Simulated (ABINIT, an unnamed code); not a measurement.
# TlCl (Pm-3m): a worked LO-TO splitting

How high does the longitudinal optical mode of TlCl (Pm-3m) lie, given the transverse one, the Born charge and ε∞?

Calculated with ABINIT 10.8.3; DFT LDA, scalar-relativistic, plane waves, PseudoDojo norm-conserving pseudopotentials.

The database entry behind the starting cell differs from later determinations by our own check (0.1 to 0.3 % short, probably kX units), so it need not match the best structure at ambient conditions.

### Step 1. The relaxed structure

The structure is cubic, space group Pm-3m (No. 221). The conventional cell has a = 3.693 Å, b = 3.693 Å, c = 3.693 Å, α = 90.00°, β = 90.00°, γ = 90.00°. Tl has 8 Cl at 3.20 Å nearest. Cl has 8 Tl at 3.20 Å nearest. Farther neighbours and most contacts between anions are not listed.

Coordinates:

```cif
data_structure
_symmetry_space_group_name_H-M 'P 1'
_symmetry_Int_Tables_number 1
_cell_length_a 3.6928
_cell_length_b 3.6928
_cell_length_c 3.6928
_cell_angle_alpha 90.000
_cell_angle_beta 90.000
_cell_angle_gamma 90.000
_cell_volume 50.36
loop_
_atom_site_label
_atom_site_type_symbol
_atom_site_fract_x
_atom_site_fract_y
_atom_site_fract_z
_atom_site_occupancy
Tl1 Tl 0.00000 0.00000 0.00000 1
Cl2 Cl 0.50000 0.50000 0.50000 1
```

This is the cell after its relaxation at this level of theory, not the database cell from which that began.

### Step 2. What the response run gave

A linear-response run on the relaxed cell, with the response to an electric field; only its zone-centre results are used. Cutoff 27 Ha, k mesh 8×8×8 with shifts.

Numbers of over 12 decimals in the logs are rounded to 6 here.

The program printed:

```text
[banners, grids, parts of the stress and lines that vanish by symmetry left out]
- input  file    -> dfpt_gamma.abi
- output file    -> dfpt_gamma.abo
- root for input  files -> dfpt_gammai
[...]
DATASET    1 : space group Pm -3 m (#221); Bravais cP (primitive cubic)
[...]
nfft =       46656          nkpt =         256
[...]
DATASET    2 : space group Pm -3 m (#221); Bravais cP (primitive cubic)
[...]
nfft =       46656          nkpt =         256
[...]
== DATASET  1 ==================================================================
[...]
cutoff_energies: {ecut:  27.0, pawecutdg:  -1.0, }
[...]
- 17.00000   7.00000  180309                  znucl, zion, pspdat
[...]
Perturbation : derivative vs k along direction   1
[...]
-ETOT  1  -28.881868725455     -2.888E+01 1.804E-01 0.000E+00
 ETOT  2  -28.954998847441     -7.313E-02 6.331E-03 0.000E+00
 ETOT  3  -28.955812522266     -8.137E-04 1.182E-04 0.000E+00
 ETOT  4  -28.955828757464     -1.624E-05 4.191E-06 0.000E+00
 ETOT  5  -28.955829226891     -4.694E-07 1.842E-07 0.000E+00
[...]
At SCF step   16   max residual=  9.99E-21 < tolwfr=  1.00E-20 =>converged.
[...]
Perturbation : derivative vs k along direction   2
[...]
-ETOT  1  -28.881552008133     -2.888E+01 1.804E-01 0.000E+00
[...]
At SCF step   16   max residual=  9.95E-21 < tolwfr=  1.00E-20 =>converged.
[...]
Perturbation : derivative vs k along direction   3
[...]
-ETOT  1  -28.881868701047     -2.888E+01 1.804E-01 0.000E+00
[...]
At SCF step   16   max residual=  9.98E-21 < tolwfr=  1.00E-20 =>converged.
[...]
1        1       1.2244291706    0.0000000000
     1        2       0.0000000000    0.0000000000
     1        3       0.0000000000    0.0000000000
     2        1       0.0000000000    0.0000000000
     2        2       1.2244291706    0.0000000000
     2        3       0.0000000000    0.0000000000
     3        1       0.0000000000    0.0000000000
     3        2       0.0000000000    0.0000000000
     3        3       1.2244291706   -0.0000000000
[...]
== DATASET  2 ==================================================================
[...]
cutoff_energies: {ecut:  27.0, pawecutdg:  -1.0, }
[...]
Perturbation : displacement of atom   1   along direction   1
[...]
-ETOT  1   3.546836     -7.580E+03 1.421E+01 3.148E+01
[...]
At SCF step   10       vres2   =  7.25E-11 < tolvrs=  1.00E-10 =>converged.
[...]
Perturbation : displacement of atom   2   along direction   1
[...]
-ETOT  1   1.681505     -5.873E+02 2.337E+00 4.357E+01
[...]
At SCF step   13       vres2   =  1.20E-11 < tolvrs=  1.00E-10 =>converged.
[...]
Perturbation : homogeneous electric field along direction   1
[...]
-ETOT  1  -88.494881628104     -8.849E+01 1.200E+01 3.891E+04
[...]
ETOT 10  -115.78582120432     -4.198E-11 3.533E-11 2.708E-10
 ETOT 11  -115.78582120433     -3.396E-12 2.234E-12 1.673E-11
 At SCF step   11       vres2   =  1.67E-11 < tolvrs=  1.00E-10 =>converged.
[...]
Dielectric tensor, in cartesian coordinates,
[...]
1    4   1    4         6.2814439974        -0.0000000000
   1    4   2    4        -0.0000000000        -0.0000000000
   1    4   3    4        -0.0000000000        -0.0000000000
   2    4   1    4        -0.0000000000        -0.0000000000
   2    4   2    4         6.2814439974        -0.0000000000
   2    4   3    4        -0.0000000000        -0.0000000000
   3    4   1    4        -0.0000000000        -0.0000000000
   3    4   2    4        -0.0000000000        -0.0000000000
   3    4   3    4         6.2814439974        -0.0000000000
  Effective charges, in cartesian coordinates,
[...]
1    1   1    4         2.1660800523         0.0000000000
   2    1   1    4         0.0000000000         0.0000000000
   3    1   1    4         0.0000000000         0.0000000000
   1    2   1    4        -2.1634834281         0.0000000000
   2    2   1    4         0.0000000000         0.0000000000
[...]
Effective charges, in cartesian coordinates,
[...]
2    4   1    2         0.0000000000         0.0000000000
   3    4   1    2         0.0000000000         0.0000000000
   1    4   2    2         0.0000000000         0.0000000000
   2    4   2    2        -2.1634835354         0.0000000000
   3    4   2    2         0.0000000000         0.0000000000
   1    4   3    2         0.0000000000         0.0000000000
   2    4   3    2         0.0000000000         0.0000000000
   3    4   3    2        -2.1634835354         0.0000000000
  Phonon wavevector (reduced coordinates) :  0.00000  0.00000  0.00000
 Phonon energies in Hartree :
[...]
Phonon frequencies in cm-1    :
-  3.943970E-01  3.943972E-01  3.943975E-01  6.552003E+01  6.552003E+01
-  6.552003E+01
  Phonon at Gamma, with non-analyticity in the
[...]
Phonon energies in Hartree :
[...]
Phonon frequencies in cm-1    :
-  3.943970E-01  3.943972E-01  3.955231E-01  6.552003E+01  6.552003E+01
-  1.685289E+02
  Phonon at Gamma, with non-analyticity in the
[...]
Phonon energies in Hartree :
[...]
Phonon frequencies in cm-1    :
-  3.943970E-01  3.943975E-01  3.955227E-01  6.552003E+01  6.552003E+01
-  1.685289E+02
  Phonon at Gamma, with non-analyticity in the
[...]
Phonon energies in Hartree :
[...]
Phonon frequencies in cm-1    :
-  3.943972E-01  3.943975E-01  3.955226E-01  6.552003E+01  6.552003E+01
-  1.685289E+02
[...]
fcart2     0.0000000000E+00  0.0000000000E+00  0.0000000000E+00
           strten2     0.0000000000E+00  0.0000000000E+00  0.0000000000E+00
================================================================================
```

| quantity | value |
| --- | --- |
| cell volume Ω (Å³) | 50.357 |
| mass of Tl (u) | 204.380 |
| mass of Cl (u) | 35.450 |
| Born charge of Tl, raw (e) | 2.166 |
| Born charge of Cl, raw (e) | -2.163 |
| ε∞ | 6.281 |
| ω(TO) after the sum rule (cm⁻¹) | 65.5 |

### Step 3. The calculation

The charges must sum to zero over the cell; taking off their mean, 0.001 e, leaves Z* = 2.165 e on Tl. In the polar mode Tl moves against Cl, so the reduced mass is μ = 204.38 × 35.45 / 239.83 = 30.210 u.

A longitudinal wave builds up a field that adds to the restoring force: ω(LO)² = ω(TO)² + 4π Z*² / (μ Ω ε∞), in Hartree atomic units. With μ = 55069 electron masses and Ω = 339.83 bohr³ the second term is 5.0098e-07 Ha², or 24132 cm⁻² (1 Ha = 219474.6 cm⁻¹).

So ω(LO) = √(4292 + 24132) = 168.6 cm⁻¹, and by the Lyddane-Sachs-Teller relation ε₀ = ε∞ (ω(LO)/ω(TO))² = 41.60.

### Step 4. Check against the program

The analysis program adds the same non-analytic term to the full matrix.

The program printed:

```text
[banners, grids, parts of the stress and lines that vanish by symmetry left out]
-outvars_anaddb: echo values of input variables ----------------------

 Flags :
[...]
Dielectric Tensor and Effective Charges
[...]
Effective charge tensors after
[...]
Phonon wavevector (reduced coordinates) :  0.00000  0.00000  0.00000
 Phonon energies in Hartree :
[...]
Phonon energies in meV     :
-  0.000000E+00  0.000000E+00  0.000000E+00  8.122749E+00  8.122749E+00
-  8.122749E+00
 Phonon frequencies in cm-1    :
-  0.000000E+00  0.000000E+00  0.000000E+00  6.551439E+01  6.551439E+01
-  6.551439E+01
 Phonon frequencies in Thz     :
-  0.000000E+00  0.000000E+00  0.000000E+00  1.964072E+00  1.964072E+00
-  1.964072E+00
 Phonon energies in Kelvin  :
-  0.000000E+00  0.000000E+00  0.000000E+00  9.426059E+01  9.426059E+01
-  9.426059E+01
[...]
-  1  0.00000000E+00  0.00000000E+00  1.51238614E-03
-     0.00000000E+00  0.00000000E+00  0.00000000E+00
-  2  0.00000000E+00  0.00000000E+00  1.51238789E-03
-     0.00000000E+00  0.00000000E+00  0.00000000E+00
[...]
-  1  0.00000000E+00  1.51238614E-03  0.00000000E+00
-     0.00000000E+00  0.00000000E+00  0.00000000E+00
-  2  0.00000000E+00  1.51238789E-03  0.00000000E+00
-     0.00000000E+00  0.00000000E+00  0.00000000E+00
[...]
-  1  1.51238614E-03  0.00000000E+00  0.00000000E+00
-     0.00000000E+00  0.00000000E+00  0.00000000E+00
-  2  1.51238789E-03  0.00000000E+00  0.00000000E+00
-     0.00000000E+00  0.00000000E+00  0.00000000E+00
[...]
-  1  0.00000000E+00  0.00000000E+00 -6.29890627E-04
-     0.00000000E+00  0.00000000E+00  0.00000000E+00
-  2  0.00000000E+00  0.00000000E+00  3.63128833E-03
-     0.00000000E+00  0.00000000E+00  0.00000000E+00
[...]
-  1  0.00000000E+00 -6.29890627E-04  0.00000000E+00
-     0.00000000E+00  0.00000000E+00  0.00000000E+00
-  2  0.00000000E+00  3.63128833E-03  0.00000000E+00
-     0.00000000E+00  0.00000000E+00  0.00000000E+00
[...]
-  1  6.29890627E-04  0.00000000E+00  0.00000000E+00
-     0.00000000E+00  0.00000000E+00  0.00000000E+00
-  2 -3.63128833E-03  0.00000000E+00  0.00000000E+00
-     0.00000000E+00  0.00000000E+00  0.00000000E+00
[...]
-     1          0.000000    -0.000000    -0.000002     0.000002
-     2         -0.000000    -0.000002     0.000000     0.000002
-     3         -0.000002     0.000000    -0.000000     0.000002
-     4         -0.000000     0.000003    -2.502913     2.502913
-     5          0.000000    -2.502913    -0.000003     2.502913
-     6          2.502913     0.000000     0.000000     2.502913
[...]
-   1     Real    0.0000E+00  0.0000E+00  0.0000E+00  0.0000E+00  0.0000E+00  0.0000E+00  0.0000E+00
[...]
-  2.090215E+01
 Phonon frequencies in cm-1    :
-  0.000000E+00  0.000000E+00  0.000000E+00  6.551439E+01  6.551439E+01
-  1.685872E+02
 Phonon frequencies in Thz     :
-  0.000000E+00  0.000000E+00  0.000000E+00  1.964072E+00  1.964072E+00
-  5.054116E+00
 Phonon energies in Kelvin  :
-  0.000000E+00  0.000000E+00  0.000000E+00  9.426059E+01  9.426059E+01
-  2.425593E+02
[...]
-  1  0.00000000E+00  0.00000000E+00  1.51238614E-03
-     0.00000000E+00  0.00000000E+00  0.00000000E+00
-  2  0.00000000E+00  0.00000000E+00  1.51238789E-03
-     0.00000000E+00  0.00000000E+00  0.00000000E+00
[...]
Phonon at Gamma, with non-analyticity in the
[...]
Phonon energies in Hartree :
[...]
Phonon energies in meV     :
-  0.000000E+00  0.000000E+00  0.000000E+00  8.122749E+00  8.122749E+00
-  2.090215E+01
 Phonon frequencies in cm-1    :
-  0.000000E+00  0.000000E+00  0.000000E+00  6.551439E+01  6.551439E+01
-  1.685872E+02
 Phonon frequencies in Thz     :
-  0.000000E+00  0.000000E+00  0.000000E+00  1.964072E+00  1.964072E+00
-  5.054116E+00
 Phonon energies in Kelvin  :
-  0.000000E+00  0.000000E+00  0.000000E+00  9.426059E+01  9.426059E+01
-  2.425593E+02
[...]
Phonon at Gamma, with non-analyticity in the
[...]
Phonon energies in Hartree :
[...]
Phonon energies in meV     :
-  0.000000E+00  0.000000E+00  0.000000E+00  8.122749E+00  8.122749E+00
-  2.090215E+01
 Phonon frequencies in cm-1    :
-  0.000000E+00  0.000000E+00  0.000000E+00  6.551439E+01  6.551439E+01
-  1.685872E+02
 Phonon frequencies in Thz     :
-  0.000000E+00  0.000000E+00  0.000000E+00  1.964072E+00  1.964072E+00
-  5.054116E+00
 Phonon energies in Kelvin  :
-  0.000000E+00  0.000000E+00  0.000000E+00  9.426059E+01  9.426059E+01
-  2.425593E+02
[...]
-  1  1.17861920E-06 -1.51238168E-03 -3.51104335E-06
-     0.00000000E+00  0.00000000E+00  0.00000000E+00
-  2  1.17911742E-06 -1.51238293E-03 -3.51055056E-06
-     0.00000000E+00  0.00000000E+00  0.00000000E+00
[...]
-  1  1.51238550E-03  1.17672112E-06  8.82241097E-07
-     0.00000000E+00  0.00000000E+00  0.00000000E+00
-  2  1.51238675E-03  1.17622571E-06  8.81745350E-07
-     0.00000000E+00  0.00000000E+00  0.00000000E+00
[...]
-  1  6.66983709E-05  4.08289351E-04 -4.74987722E-04
-     0.00000000E+00  0.00000000E+00  0.00000000E+00
-  2 -3.84512811E-04 -2.35376793E-03  2.73828074E-03
-     0.00000000E+00  0.00000000E+00  0.00000000E+00
[...]
-  1  5.09960256E-04 -3.12742611E-04 -1.97217644E-04
-     0.00000000E+00  0.00000000E+00  0.00000000E+00
-  2 -2.93989567E-03  1.80294570E-03  1.13694997E-03
-     0.00000000E+00  0.00000000E+00  0.00000000E+00
[...]
Direction                     Dielectric constant
[...]
0.00000   0.00000   1.00000     41.59442549
   1.00000   1.00000   1.00000     41.59442549
-
```

| quantity | by hand | program |
| --- | --- | --- |
| ω(LO) (cm⁻¹) | 168.6 | 168.6 |
| ε₀ | 41.60 | 41.59 |

### Step 5. Summary of results

| Quantity | Value |
| --- | --- |
| TO mode | 65.51 cm⁻¹ |
| LO mode | 168.6 cm⁻¹ |
| static dielectric constant | 41.59 |

In words: The LO mode of TlCl (Pm-3m) lies at 169 cm⁻¹, 103 cm⁻¹ above the TO mode; the formula meets the program within 0.1 cm⁻¹, as it must for a cubic crystal with one polar mode. ω(LO)² − ω(TO)² goes with Z*²/ε∞: an error of 5 % in ε∞ would move the LO mode by 3.4 cm⁻¹, and semilocal functionals tend to overestimate ε∞. These are harmonic values at zero temperature, at the volume of this functional, for the structure held cubic; stability elsewhere in the zone is no part of this calculation.

Wall times in the study that this comes from, which may hold more runs than are used here (ABINIT, LDA, TlCl, 2 atoms, k-mesh 8×8×8, cutoff 27 Ha), on shared hosts:

| run | hardware | wall time |
| --- | --- | --- |
| single point | 2 MPI ranks of Arm Neoverse N1 | 25 s |
| zone-centre linear response | 2 MPI ranks of Arm Neoverse N1 | 15 min |
| zone-centre analysis | 1 thread of Arm Neoverse N1 | 0.6 s |

Each time is that of one step. Some steps read the files of earlier runs, which need not all be listed here.

[Host names and launcher messages were left out of these logs when they were recorded.]

[Logs are printed without paths, hosts, clocks, repeated set-up lines and the standing remarks that a program may print on its own settings, such as how far it seeks lower states.]

[Hosts, paths, dates, database ids (printed as entryN), source tags and the programs' standing remarks are cut or masked in the printed files.]
